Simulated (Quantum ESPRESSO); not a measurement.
**CuCO3: spin-resolved density of states**

Wanted: the exchange-split electronic structure of CuCO3.

Method: PBE; plane waves with GBRV 1.5 PBE potentials, no spin-orbit coupling, in Quantum ESPRESSO 7.5.

## 1. Set-up

It takes space group Cm (No. 8, monoclinic). Conventional cell: a = 7.933 Å, b = 4.821 Å, c = 3.092 Å, α = 90.00°, β = 98.99°, γ = 90.00°. Nearest to Cu lie 5 O at 1.98 to 2.22 Å. C has 3 O at 1.24 to 1.33 Å nearest. Nearest to O lie 1 C at 1.33 Å and 2 Cu at 1.98 to 2.05 Å. Nearest to O lie 1 C at 1.24 Å and 1 Cu at 2.22 Å. Farther neighbours and most contacts between anions are not listed.

The cell comes from Materials Project 2023-11-01, a database of computed structures, and need not be the stable phase.

## 2. Ground-state run

This state came out lowest in a comparison of starts that is told elsewhere.

Input file pw.in:

```
&CONTROL
  calculation = 'scf'
  prefix = 'pwscf'
  outdir = './tmp'
  pseudo_dir = './pseudo'
  disk_io = 'low'
  tprnfor = .true.
  tstress = .true.
/
&SYSTEM
  ibrav = 0
  celldm(1) = 8
  nat = 5
  ntyp = 3
  ecutwfc = 40
  ecutrho = 280
  nbnd = 34
  occupations = 'smearing'
  smearing = 'fd'
  degauss = 0.00999582
  nspin = 2
  starting_magnetization(1) = 0.0526
  starting_magnetization(2) = 0
  starting_magnetization(3) = 0
/
&ELECTRONS
  conv_thr = 1d-08
  electron_maxstep = 150
  mixing_beta = 0.3
/
ATOMIC_SPECIES
Cu     63.5460 cu_pbe_v1.2.uspp.F.UPF
C      12.0110 c_pbe_v1.2.uspp.F.UPF
O      15.9990 o_pbe_v1.2.uspp.F.UPF
CELL_PARAMETERS alat
   0.9369233780003   -0.5693990477894    0.0000000000000
   0.9369233780003    0.5693990477894    0.0000000000000
  -0.1141092223094    0.0000000000000    0.7212994855706
ATOMIC_POSITIONS crystal
Cu      0.4365460000    0.4365460000    0.4621060000
C       0.0214640000    0.0214640000    0.1105880000
O       0.7069100000    0.1716470000    0.9776150000
O       0.1716470000    0.7069100000    0.9776150000
O       0.1534340000    0.1534340000    0.3870780000
K_POINTS automatic
8 8 8 0 0 0
```

Command:

```console
OMP_NUM_THREADS=1 mpirun -n 2 pw.x -nk 2 -in pw.in > pw.out
```

What it wrote:

```text
Program PWSCF v.7.5 starts

     Message from routine setup:
     using ibrav=0 with symmetry is DISCOURAGED, use correct ibrav instead

     K-points division:     npool     =       2
     Subspace diagonalization in iterative solution of the eigenvalue problem:

     bravais-lattice index     =            0
     lattice parameter (alat)  =       8.0000  a.u.
     unit-cell volume          =     394.0364 (a.u.)^3
     number of atoms/cell      =            5
     number of atomic types    =            3
     number of electrons       =        41.00
     number of Kohn-Sham states=           34
     kinetic-energy cutoff     =      40.0000  Ry
     charge density cutoff     =     280.0000  Ry
     scf convergence threshold =      1.0E-08
     mixing beta               =       0.3000
     number of iterations used =            8  plain     mixing
     Exchange-correlation= SLA  PW   PBE  PBE
                           (   1   4   3   4   0   0   0)

     celldm(1)=   8.000000  celldm(2)=   0.000000  celldm(3)=   0.000000
     celldm(4)=   0.000000  celldm(5)=   0.000000  celldm(6)=   0.000000

     crystal axes: (cart. coord. in units of alat)
               a(1) = (   0.936923  -0.569399   0.000000 )
               a(2) = (   0.936923   0.569399   0.000000 )
               a(3) = (  -0.114109   0.000000   0.721299 )

     reciprocal axes: (cart. coord. in units 2 pi/alat)
               b(1) = (  0.533662 -0.878119  0.084425 )
               b(2) = (  0.533662  0.878119  0.084425 )
               b(3) = ( -0.000000  0.000000  1.386387 )

     PseudoPot. # 1 for Cu read from file:
     cu_pbe_v1.2.uspp.F.UPF
     Pseudo is Ultrasoft + core correction, Zval = 19.0

     PseudoPot. # 2 for C  read from file:
     c_pbe_v1.2.uspp.F.UPF
     Pseudo is Ultrasoft + core correction, Zval =  4.0

     PseudoPot. # 3 for O  read from file:
     o_pbe_v1.2.uspp.F.UPF
     Pseudo is Ultrasoft + core correction, Zval =  6.0

     atomic species   valence    mass     pseudopotential
     Cu               19.00    63.54600     Cu( 1.00)
     C                 4.00    12.01100     C ( 1.00)
     O                 6.00    15.99900     O ( 1.00)

     Starting magnetic structure
     atomic species   magnetization
     Cu              0.053
     C               0.000
     O               0.000

      2 Sym. Ops. (no inversion) found

   Cartesian axes

     site n.     atom                  positions (alat units)
         1        Cu     tau(   1) = (   0.7652897  -0.0000000   0.3333168  )
         2        C      tau(   2) = (   0.0276011   0.0000000   0.0797671  )
         3        O      tau(   3) = (   0.7115857  -0.3047782   0.7051532  )
         4        O      tau(   4) = (   0.7115857   0.3047782   0.7051532  )
         5        O      tau(   5) = (   0.2433426   0.0000000   0.2791992  )

     number of k points=   150  Fermi-Dirac smearing, width (Ry)=  0.0100

     Number of k-points >= 100: set verbosity='high' to print them.

     Dense  grid:    31233 G-vectors     FFT dimensions: (  48,  48,  32)

     Smooth grid:    13485 G-vectors     FFT dimensions: (  36,  36,  24)

     Check: negative core charge=   -0.000003
     Generating pointlists ...
     new r_m :   0.1929 (alat units)  1.5431 (a.u.) for type    1
     new r_m :   0.1212 (alat units)  0.9695 (a.u.) for type    2
     new r_m :   0.1212 (alat units)  0.9695 (a.u.) for type    3

     Initial potential from superposition of free atoms

     starting charge      40.0000, renormalised to      41.0000
     Starting wfcs are   29 randomized atomic wfcs +    5 random wfcs

     Self-consistent Calculation

     iteration #  1     ecut=    40.00 Ry     beta= 0.30
     Davidson diagonalization with overlap
     ethr =  1.00E-02,  avg # of iterations =  6.6

     total energy              =    -511.99341428 Ry
     estimated scf accuracy    <       0.45806669 Ry

     total magnetization       =     0.71 Bohr mag/cell
     absolute magnetization    =     0.74 Bohr mag/cell

     iteration #  2     ecut=    40.00 Ry     beta= 0.30
     Davidson diagonalization with overlap
     ethr =  1.12E-03,  avg # of iterations =  1.7

     total energy              =    -512.03241069 Ry
     estimated scf accuracy    <       0.15399481 Ry

     total magnetization       =     0.46 Bohr mag/cell
     absolute magnetization    =     0.49 Bohr mag/cell

     [... further iterations left out ...]

     iteration # 15     ecut=    40.00 Ry     beta= 0.30
     Davidson diagonalization with overlap
     ethr =  1.22E-10,  avg # of iterations =  3.0

     total energy              =    -512.05764820 Ry
     estimated scf accuracy    <       0.00000002 Ry

     total magnetization       =     0.56 Bohr mag/cell
     absolute magnetization    =     0.59 Bohr mag/cell

     iteration # 16     ecut=    40.00 Ry     beta= 0.30
     Davidson diagonalization with overlap
     ethr =  4.59E-11,  avg # of iterations =  2.5

     Magnetic moment per site  (integrated on atomic sphere of radius R)
     atom   1 (R=0.193)  charge= 16.4839  magn=  0.3694
     atom   2 (R=0.121)  charge=  1.1783  magn=  0.0000
     atom   3 (R=0.121)  charge=  3.1118  magn=  0.0512
     atom   4 (R=0.121)  charge=  3.1118  magn=  0.0512
     atom   5 (R=0.121)  charge=  3.1360  magn=  0.0185

     End of self-consistent calculation

     Number of k-points >= 100: set verbosity='high' to print the bands.

     the Fermi energy is     4.7463 ev

!    total energy              =    -512.05764824 Ry
     estimated scf accuracy    <          8.4E-09 Ry
     smearing contrib. (-TS)   =      -0.00899977 Ry
     internal energy E=F+TS    =    -512.04864847 Ry

     The total energy is F=E-TS. E is the sum of the following terms:
     one-electron contribution =    -458.54735319 Ry
     hartree contribution      =     245.90804199 Ry
     xc contribution           =     -64.23908700 Ry
     ewald contribution        =    -235.17025027 Ry

     total magnetization       =     0.56 Bohr mag/cell
     absolute magnetization    =     0.59 Bohr mag/cell

     convergence has been achieved in  16 iterations

     Forces acting on atoms (cartesian axes, Ry/au):

     atom    1 type  1   force =    -0.00024783   -0.00000000    0.00054002
     atom    2 type  2   force =     0.00279547    0.00000000    0.00419715
     atom    3 type  3   force =     0.00082636   -0.00301883    0.00084834
     atom    4 type  3   force =     0.00082636    0.00301883    0.00084834
     atom    5 type  3   force =    -0.00420037    0.00000000   -0.00643385

     Total force =     0.010288     Total SCF correction =     0.000114

     Computing stress (Cartesian axis) and pressure

          total   stress  (Ry/bohr**3)                   (kbar)     P=        7.47
   0.00010197  -0.00000000  -0.00004571           15.00       -0.00       -6.72
   0.00000000   0.00000763  -0.00000000            0.00        1.12       -0.00
  -0.00004571   0.00000000   0.00004278           -6.72        0.00        6.29

=------------------------------------------------------------------------------=
   JOB DONE.
=------------------------------------------------------------------------------=
```

Run time: 1.8 min. Hardware: 2 MPI ranks of Intel Xeon 6975P-C (Granite Rapids), shared host; peak memory 0.55 GiB; 3.6 min of CPU time.

Spin moment in the atom's sphere by atom:

| atom | spin moment in the atom's sphere (μB) |
| --- | --- |
| Cu1 | 0.369 |
| C2 | 0.000 |
| O3 | 0.051 |
| O4 | 0.051 |
| O5 | 0.018 |

Read from the output:

| Item | Value |
| --- | --- |
| smearing term TS | 0.1224 eV |
| pressure | 0.7472 GPa |
| magnetization | 0.558 μB |
| absolute magnetization | 0.59 μB |
| final state | ferromagnetic |

## 3. Projected density of states

Input file projwfc.in:

```
&PROJWFC
  prefix = 'pwscf'
  outdir = './tmp'
  filpdos = 'pdos'
  ngauss = 0
  degauss = 0.01
  DeltaE = 0.05
  Emin = -4.25
  Emax = 9.75
/
```

Command:

```console
OMP_NUM_THREADS=1 mpirun -n 2 projwfc.x -nk 2 -in projwfc.in > projwfc.out
```

What it wrote:

```text
[banner, memory and clock lines left out]
Program PROJWFC v.7.5 starts

     [... lines left out ...]
     IMPORTANT: XC functional enforced from input :
     Exchange-correlation= PBE
                           (   1   4   3   4   0   0   0)
     Any further DFT definition will be discarded
     Please, verify this is what you really want

     G-vector sticks info

     Check: negative core charge=   -0.000003

     Gaussian broadening (read from input): ngauss,degauss=   0    0.010000

     Calling projwave ....

  Problem Sizes
  natomwfc =           29
  nbnd     =           34
  nkstot   =          300
  npwx     =         1698
  nkb      =           65

     Atomic states used for projection
     (read from pseudopotential files):

     state #   1: atom   1 (Cu ), wfc  1 (l=0 m= 1)
     state #   2: atom   1 (Cu ), wfc  2 (l=1 m= 1)
     state #   3: atom   1 (Cu ), wfc  2 (l=1 m= 2)
     state #   4: atom   1 (Cu ), wfc  2 (l=1 m= 3)
     state #   5: atom   1 (Cu ), wfc  3 (l=2 m= 1)
     state #   6: atom   1 (Cu ), wfc  3 (l=2 m= 2)
     state #   7: atom   1 (Cu ), wfc  3 (l=2 m= 3)
     state #   8: atom   1 (Cu ), wfc  3 (l=2 m= 4)
     state #   9: atom   1 (Cu ), wfc  3 (l=2 m= 5)
     state #  10: atom   1 (Cu ), wfc  4 (l=0 m= 1)
     state #  11: atom   1 (Cu ), wfc  5 (l=1 m= 1)
     state #  12: atom   1 (Cu ), wfc  5 (l=1 m= 2)
     state #  13: atom   1 (Cu ), wfc  5 (l=1 m= 3)
     state #  14: atom   2 (C  ), wfc  1 (l=0 m= 1)
     state #  15: atom   2 (C  ), wfc  2 (l=1 m= 1)
     state #  16: atom   2 (C  ), wfc  2 (l=1 m= 2)
     state #  17: atom   2 (C  ), wfc  2 (l=1 m= 3)
     state #  18: atom   3 (O  ), wfc  1 (l=0 m= 1)
     state #  19: atom   3 (O  ), wfc  2 (l=1 m= 1)
     state #  20: atom   3 (O  ), wfc  2 (l=1 m= 2)
     state #  21: atom   3 (O  ), wfc  2 (l=1 m= 3)
     state #  22: atom   4 (O  ), wfc  1 (l=0 m= 1)
     state #  23: atom   4 (O  ), wfc  2 (l=1 m= 1)
     state #  24: atom   4 (O  ), wfc  2 (l=1 m= 2)
     state #  25: atom   4 (O  ), wfc  2 (l=1 m= 3)
     state #  26: atom   5 (O  ), wfc  1 (l=0 m= 1)
     state #  27: atom   5 (O  ), wfc  2 (l=1 m= 1)
     state #  28: atom   5 (O  ), wfc  2 (l=1 m= 2)
     state #  29: atom   5 (O  ), wfc  2 (l=1 m= 3)

 [... projections of the bands left out ...]

Lowdin Charges:

     Atom #   1: total charge =  18.5274, s =  2.4150, p =  6.8299, d =  9.2825,
                 spin up      =   9.4430, s =  1.2054,
                 spin up      =   9.4430, p =  3.4139, pz=  1.1593, px=  1.1101, py=  1.1446,
                 spin up      =   9.4430, d =  4.8237, dz2=  0.9798, dxz=  0.9840, dyz=  0.8958, dx2-y2=  0.9797, dxy=  0.9844,
                 spin down    =   9.0844, s =  1.2096,
                 spin down    =   9.0844, p =  3.4160, pz=  1.1604, px=  1.1109, py=  1.1447,
                 spin down    =   9.0844, d =  4.4588, dz2=  0.9716, dxz=  0.9727, dyz=  0.5856, dx2-y2=  0.9619, dxy=  0.9669,
                 polarization =   0.3587, s = -0.0042, p = -0.0021, d =  0.3649,
     Atom #   2: total charge =   3.2787, s =  0.8075, p =  2.4711, d =  0.0000,
                 spin up      =   1.6371, s =  0.4033,
                 spin up      =   1.6371, p =  1.2339, pz=  0.4152, px=  0.4117, py=  0.4070,
                 spin up      =   1.6371, d =  0.0000, dz2=  0.0000, dxz=  0.0000, dyz=  0.0000, dx2-y2=  0.0000, dxy=  0.0000,
                 spin down    =   1.6415, s =  0.4043,
                 spin down    =   1.6415, p =  1.2373, pz=  0.4163, px=  0.4128, py=  0.4081,
                 spin down    =   1.6415, d =  0.0000, dz2=  0.0000, dxz=  0.0000, dyz=  0.0000, dx2-y2=  0.0000, dxy=  0.0000,
                 polarization =  -0.0044, s = -0.0010, p = -0.0034, d =  0.0000,
     Atom #   3: total charge =   6.2877, s =  1.5938, p =  4.6939, d =  0.0000,
                 spin up      =   3.1872, s =  0.8002,
                 spin up      =   3.1872, p =  2.3870, pz=  0.7962, px=  0.8600, py=  0.7308,
                 spin up      =   3.1872, d =  0.0000, dz2=  0.0000, dxz=  0.0000, dyz=  0.0000, dx2-y2=  0.0000, dxy=  0.0000,
                 spin down    =   3.1005, s =  0.7935,
                 spin down    =   3.1005, p =  2.3070, pz=  0.7558, px=  0.8515, py=  0.6996,
                 spin down    =   3.1005, d =  0.0000, dz2=  0.0000, dxz=  0.0000, dyz=  0.0000, dx2-y2=  0.0000, dxy=  0.0000,
                 polarization =   0.0867, s =  0.0067, p =  0.0800, d =  0.0000,
     Atom #   4: total charge =   6.2877, s =  1.5938, p =  4.6939, d =  0.0000,
                 spin up      =   3.1872, s =  0.8002,
                 spin up      =   3.1872, p =  2.3870, pz=  0.7962, px=  0.8600, py=  0.7308,
                 spin up      =   3.1872, d =  0.0000, dz2=  0.0000, dxz=  0.0000, dyz=  0.0000, dx2-y2=  0.0000, dxy=  0.0000,
                 spin down    =   3.1005, s =  0.7935,
                 spin down    =   3.1005, p =  2.3070, pz=  0.7558, px=  0.8515, py=  0.6996,
                 spin down    =   3.1005, d =  0.0000, dz2=  0.0000, dxz=  0.0000, dyz=  0.0000, dx2-y2=  0.0000, dxy=  0.0000,
                 polarization =   0.0867, s =  0.0067, p =  0.0800, d =  0.0000,
     Atom #   5: total charge =   6.3584, s =  1.6277, p =  4.7307, d =  0.0000,
                 spin up      =   3.1961, s =  0.8140,
                 spin up      =   3.1961, p =  2.3821, pz=  0.7533, px=  0.7309, py=  0.8979,
                 spin up      =   3.1961, d =  0.0000, dz2=  0.0000, dxz=  0.0000, dyz=  0.0000, dx2-y2=  0.0000, dxy=  0.0000,
                 spin down    =   3.1623, s =  0.8137,
                 spin down    =   3.1623, p =  2.3486, pz=  0.7468, px=  0.7136, py=  0.8882,
                 spin down    =   3.1623, d =  0.0000, dz2=  0.0000, dxz=  0.0000, dyz=  0.0000, dx2-y2=  0.0000, dxy=  0.0000,
                 polarization =   0.0338, s =  0.0004, p =  0.0335, d =  0.0000,
     Spilling Parameter:   0.0063
```

It took 3.3 s on 2 MPI ranks; peak memory 0.13 GiB; 6.5 s of CPU time.

The density of states has structure finer than the step of the table below, so its rows give means over 0.5 eV, whole bins alone (the curve runs from -9.00 to 5.05 eV). Peaks (eV: height): up -2.80: 2.48, -1.95: 4.62, -1.20: 3.3, -0.80: 3.32; down -6.65: 2.22, -2.70: 2.62, -1.65: 4.56, -0.80: 3.32; Cu1 d up -2.85: 0.613, -1.95: 3.68, -1.20: 2.45; Cu1 d down -2.70: 0.526, -1.65: 3.55; C2 p up -7.05: 0.37, -5.95: 0.262, 4.85: 0.512.

Gaussian broadening of 0.136 eV on the SCF mesh. Table of density of states by energy, zero at the Fermi level; means over each step; 7 of 10 lines; values in states/eV/cell:

```csv
energy (eV),up,down,Cu1 d up,Cu1 d down,C2 p up,C2 p down,O3 p up
-8.5,0.181,0.291,0.00648,0.0113,0.00704,0.00949,0.0407
-8.0,0.670,0.471,0.0216,0.0133,0.122,0.0808,0.167
-7.5,1.39,1.32,0.0538,0.0399,0.307,0.294,0.305
-7.0,1.94,1.88,0.102,0.0823,0.340,0.348,0.341
-6.5,1.18,1.48,0.0479,0.0566,0.203,0.250,0.174
-6.0,0.627,0.547,0.0420,0.0227,0.154,0.142,0.130
-5.5,0.181,0.307,0.0155,0.0201,0.0459,0.0864,0.0447
-5.0,0.306,0.199,0.0366,0.0188,0.00279,0.00210,0.107
-4.5,1.24,0.494,0.304,0.0683,0.0226,0.00576,0.374
-4.0,1.52,1.70,0.295,0.337,0.0358,0.0260,0.423
-3.5,1.78,1.82,0.366,0.311,0.0251,0.0281,0.490
-3.0,2.01,1.90,0.501,0.378,0.0310,0.0274,0.414
-2.5,1.21,1.80,0.343,0.357,0.0149,0.0236,0.205
-2.0,3.26,1.09,2.56,0.699,0.0148,0.00592,0.124
-1.5,2.91,3.48,2.14,2.70,0.0251,0.0145,0.172
-1.0,2.87,2.95,1.68,2.15,0.0249,0.0294,0.286
-0.5,2.01,2.56,0.856,1.30,0.0114,0.0147,0.326
0.0,0.805,1.00,0.374,0.624,0.00554,0.0142,0.173
0.5,0.0654,0.870,0.0300,0.498,1.9e-4,0.00940,0.0156
1.0,0,0.127,0,0.0686,0,7.1e-4,0
1.5,0,6.9e-6,0,0,0,0,0
2.0,0,0,0,0,0,0,0
2.5,0,0,0,0,0,0,0
3.0,0,0,0,0,0,0,0
3.5,0.0339,0.0198,4.1e-4,2.7e-4,0.0123,0.00722,0.00105
4.0,0.428,0.388,0.00521,0.00572,0.164,0.145,0.0192
4.5,0.755,0.689,0.0104,0.0113,0.327,0.290,0.0531
```

## 4. Outcome

* state: ferromagnetic
* largest moment in a sphere: 0.369 μB

**Reading.** Distinct peaks of the density of states (up) stand at -6.75, -2.80, -1.95, -1.20 and -0.80 eV; the one at -1.95 eV is strongest. These are Kohn–Sham states without spin–orbit coupling, on the mesh of the self-consistent run. Energies are free energies at an electronic temperature of 1580 K, which lowers moments and differences where the moments are itinerant. No Hubbard term acts here. In such compounds local and semilocal functionals without one often delocalise the d electrons, and can shrink or lose moments and miss the size, sign and order of the couplings. The smearing term is large for its width, so states at the Fermi level are partly filled: at this level the cell is a metal or has a gap of a few widths at most.

[Logs and program files are shortened in this print: banners, set-up blocks, solver, clock and traceback lines can be left out without a mark of their own.]

[Logs are printed without paths, hosts, clocks, repeated set-up lines and the standing remarks that a program may print on its own settings, such as how far it seeks lower states.]

[Hosts, paths, dates, database ids (printed as entryN), source tags and the programs' standing remarks are cut or masked in the printed files.]

[Where a cell is said to come from a database of computed structures, the database is the Materials Project.]
